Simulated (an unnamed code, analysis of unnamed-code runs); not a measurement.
# Li vacancy with H in LiTaO3: local vibrational mode against experiment, part 2 of 2

Subject: Li vacancy with H in LiTaO3. Wanted: its local vibrational mode, in one set-up (PBE, 80-site cell, measured lattice, 420 eV, k: the single point 1/4 1/4 1/4). The model is a cell of 80 host atoms with 1 Li taken out and 1 H put in. The frequencies come from force constants among the defect atom and its neighbours, with the masses of the isotopes named. The measured lattice removes the functional's error in the volume.

unnamed code; PBE, 80-site cell, measured lattice, 420 eV, k: the single point 1/4 1/4 1/4.

So far: The structure; Relaxation, charge 0.

## Step 2: Relaxation, charge 0 (continued)

Level of this step: plane-wave PAW DFT, PBE; relaxation of all atoms of a defect supercell (unnamed code).

Step by step:

| step | energy less that of the first step (eV) | largest force component (eV/Å) |
| --- | --- | --- |
| 1 | 0.0000 | 3.4088 |
| 2 | -0.8762 | 0.9222 |
| 3 | -0.9632 | 0.6001 |
| 4 | -1.0054 | 0.2373 |
| 5 | -1.0255 | 0.6169 |
| 6 | -1.0356 | 0.1431 |
| 7 | -1.0379 | 0.0865 |
| 8 | -1.0334 | 0.1141 |
| 9 | -1.0389 | 0.0181 |
| 10 | -1.0389 | 0.0101 |
| 11 | -1.0390 | 0.0168 |
| 12 | -1.0391 | 0.0032 |

Relaxation steps 8, 10 were tried and not accepted.

The atoms that moved most (Å, from the sites as typed, ahead of the random displacement):

| atom | dx | dy | dz | length |
| --- | --- | --- | --- | --- |
| H80 | 0.120 | 0.098 | 0.235 | 0.281 |
| Ta13 | 0.072 | -0.123 | 0.078 | 0.163 |
| Li62 | -0.013 | 0.002 | 0.102 | 0.103 |
| O37 | 0.059 | 0.074 | 0.010 | 0.095 |
| Li1 | -0.015 | -0.089 | 0.011 | 0.091 |
| Ta34 | -0.043 | 0.024 | -0.052 | 0.072 |
| O68 | 0.024 | 0.021 | -0.061 | 0.069 |
| O39 | -0.046 | -0.004 | -0.050 | 0.068 |

The atoms nearest to the centre after the run:

| atom | distance (Å) |
| --- | --- |
| H80 | 1.020 |
| O37 | 1.936 |
| O56 | 2.079 |
| O65 | 2.089 |
| O60 | 2.367 |
| O68 | 2.374 |
| O39 | 2.377 |
| Ta3 | 3.010 |
| Ta64 | 3.014 |
| Ta54 | 3.027 |

Neighbours of the added atoms: H80: O37 0.98, O56 2.48, O65 2.57 Å.

This step gave:

```
free energy : -189334.6712 eV
```

The relaxation ends 13 meV an atom lower than the displaced start, with a largest force component of 0.0032 eV/Å.

## Step 3: Local vibrational modes

A local mode lives on the defect and the atoms next to it, so only the sites listed in the input are displaced, which costs far fewer SCF runs than the whole cell would.

This step: plane-wave PAW DFT, PBE; finite-displacement force constants among the atoms nearest to a defect, the others at rest.

Contents of modes/input.yaml:

```yaml
crystal:
  lattice:
    - [5.15399998, 2.97566324, 9.18866661]
    - [-5.15399998, 2.97566324, 9.18866661]
    - [0.0, -5.95132659, 9.18866658]
  atoms:
    - { symbol: Li, position: [0.35267264, 0.355694862, 0.36906884] }
    - { symbol: Li, position: [0.113024752, 0.106987069, 0.104481553] }
    - { symbol: Ta, position: [0.500015705, 0.500315951, 0.500882881] }
[... 30 atom lines left out ...]
    - { symbol: Ta, position: [0.245199205, 0.753582523, 0.745166021] }
[... 2 atom lines left out ...]
    - { symbol: O, position: [0.452799281, 0.635956353, 0.808134764] }
[... 1 atom line left out ...]
    - { symbol: O, position: [0.380575253, 0.695119441, 0.564754854] }
[... 14 atom lines left out ...]
    - { symbol: Ta, position: [0.746542475, 0.253937534, 0.747377823] }
[... 1 atom line left out ...]
    - { symbol: O, position: [0.820041274, 0.436292628, 0.641686037] }
[... 3 atom lines left out ...]
    - { symbol: O, position: [0.562654004, 0.382919879, 0.694836463] }
[... 3 atom lines left out ...]
    - { symbol: Ta, position: [0.746721547, 0.746213757, 0.255482373] }
    - { symbol: O, position: [0.639167868, 0.82224747, 0.436171476] }
[... 1 atom line left out ...]
    - { symbol: O, position: [0.941867011, 0.636841979, 0.316541346] }
    - { symbol: O, position: [0.693895113, 0.562838288, 0.382428801] }
[... 11 atom lines left out ...]
    - { symbol: H, position: [0.548042781, 0.626065954, 0.714534438] }
basis:
  ecutwfc: 420
  xc_grid: 2
hamiltonian:
  xc: pbe
kpoints:
  mp_grid: { grid: [1, 1, 1], shift: [0.25, 0.25, 0.25] }
scf:
  occupations: { method: fermi_dirac, width: 0.01 }
  max_iter: 120
output: {}
checkpoint:
  read: "../relax.run"
phonons:
  supercell: [1, 1, 1]
  displaced_sites: [12, 36, 55, 64, 79]
```

On the command line:

```bash
$ dft run input.yaml --threads 2 --pin off --max-ram 3768MiB --backend cpu --events-out ev --progress --plain --runs-dir out
```

Numbers of over 12 decimals in the logs are rounded to 6 here.

What it wrote:

```text
[...]
Crystal: 80 atoms, lattice volume = 845.536 Å³
Basis set: ecut = 420 eV, 16489 PW (Γ), exchange–correlation on 150×150×150 points (8 copies of the dense FFT grid, shifted against one another)
Bands: 351, of which v1, the nominal top of the filled ones, is band 271 counted from 1 (270 counted from 0)
Symmetry: 1 space group operations
k-points: 1
[...]
iter 1 solved again at ethr=4.71e-12 eV; its pass at ethr=3.10e-3 eV (dr2=2.55e-8 eV) is discarded
[...]
SCF iter   5: F=-189334.671171 eV  HF=-189334.671171 eV  |F-HF|=2.91e-11  |Δ(HF+E_count)|=    0.00e0  Δρ=6.29e-8  dr2=2.40e-11  ethr=1.00e-12  ⟨swp⟩=4.0  Hψ=1072  notcnv=0
SCF 1 converged in 5 iterations: F = -189334.671171 eV  dr2 = 2.40e-11
[...]
SCF 2 converged in 9 iterations: F = -189334.671097 eV  dr2 = 3.18e-12
[...]
symmetry images taken by strict's conditions (phonons.symmetry_images: auto; settled by no image being taken that strict refuses)
  force constants formed among 5 of 80 sites (Ta 12, O 36, O 55, O 64, H 79); the other 75 at rest. The modes move the named sites alone.
  the frequencies, the zero-point energy and the sums are of the block with the acoustic sum rule laid on its rows. Row sums over every site: 1.6e-4 eV/Å² at the most
  transpose residual: 4.7e-4 eV/Å²
  largest component of a force at the reference: 3.2e-3 eV/Å on a named site, 2.3e-3 eV/Å on a site at rest
  frequencies among the named sites at Γ of the cell (cm⁻¹): 189.45 211.41 221.73 250.65 294.47 299.97 345.96 366.53 371.57 505.30 518.62 707.85 712.20 947.86 3574.83
  unstable modes among the named sites: 0
  frequencies as built, with no sum rule (cm⁻¹): 189.45 211.41 221.73 250.64 294.47 299.97 345.96 366.54 371.57 505.30 518.61 707.85 712.20 947.84 3574.83
  zero-point energy: 0.590066 eV/cell   skipped modes (ω ≤ 0): 0
  not written: the harmonic force-constant file, the file of eigenvectors (these modes' are written with the force constants), the density of states and the dispersion, which are of every site
[key lines of the parts left out:]
SCF converged after 5 iterations
Free energy (F): -189334.671171 eV
Fermi energy:    9.614137 eV
```

It took 6.5 min on 2 threads of Intel Xeon 6975P-C (Granite Rapids), shared host; peak memory 2 GiB.

In the SCF lines HF is the Harris–Foulkes energy and dr2 the Hartree energy of the density residual, in eV; the loop may stop once dr2 is under the threshold and the program's other checks hold. Hψ counts applications of the Hamiltonian.

Read from the output:

- free energy: -189334.6712 eV

The modes with the largest weight on the probed atoms (the light atom of a pair), for the masses of each isotope. Modes of the displaced atoms (local only where they lie over the host's phonons):

| isotopes | mode (cm⁻¹) | share of the defect atoms |
| --- | --- | --- |
| H | 3575 | 0.942 |
| H | 947.9 | 0.919 |
| H | 518.7 | 0.84 |
| D | 2602 | 0.889 |
| D | 699.5 | 0.36 |
| D | 400.2 | 0.56 |

## Step 4: Outcome

| Quantity | Value |
| --- | --- |
| distance from the defect atom to its nearest neighbour | 0.978 Å |
| O-H stretch, 1H | 3575 cm⁻¹ |
| time of the whole chain | 9.1 min on 2 threads |

In words: O-H stretch, 1H: computed 3575 cm⁻¹, measured 3475 cm⁻¹; 100 cm⁻¹ (3 %) above the measurement. The computed value is harmonic, while the measured line is the anharmonic fundamental, which for X–H stretches usually lies a few per cent lower. Only the named neighbours move, so modes near the host's band are approximate.

[Logs are printed without paths, hosts, clocks, repeated set-up lines and the standing remarks that a program may print on its own settings, such as how far it seeks lower states.]

[Hosts, paths, dates, database ids (printed as entryN), source tags and the programs' standing remarks are cut or masked in the printed files.]

[For some hosts the program warned that the k-mesh of the response run may be too coarse for force constants and the static dielectric constant; such warnings are not shown here.]
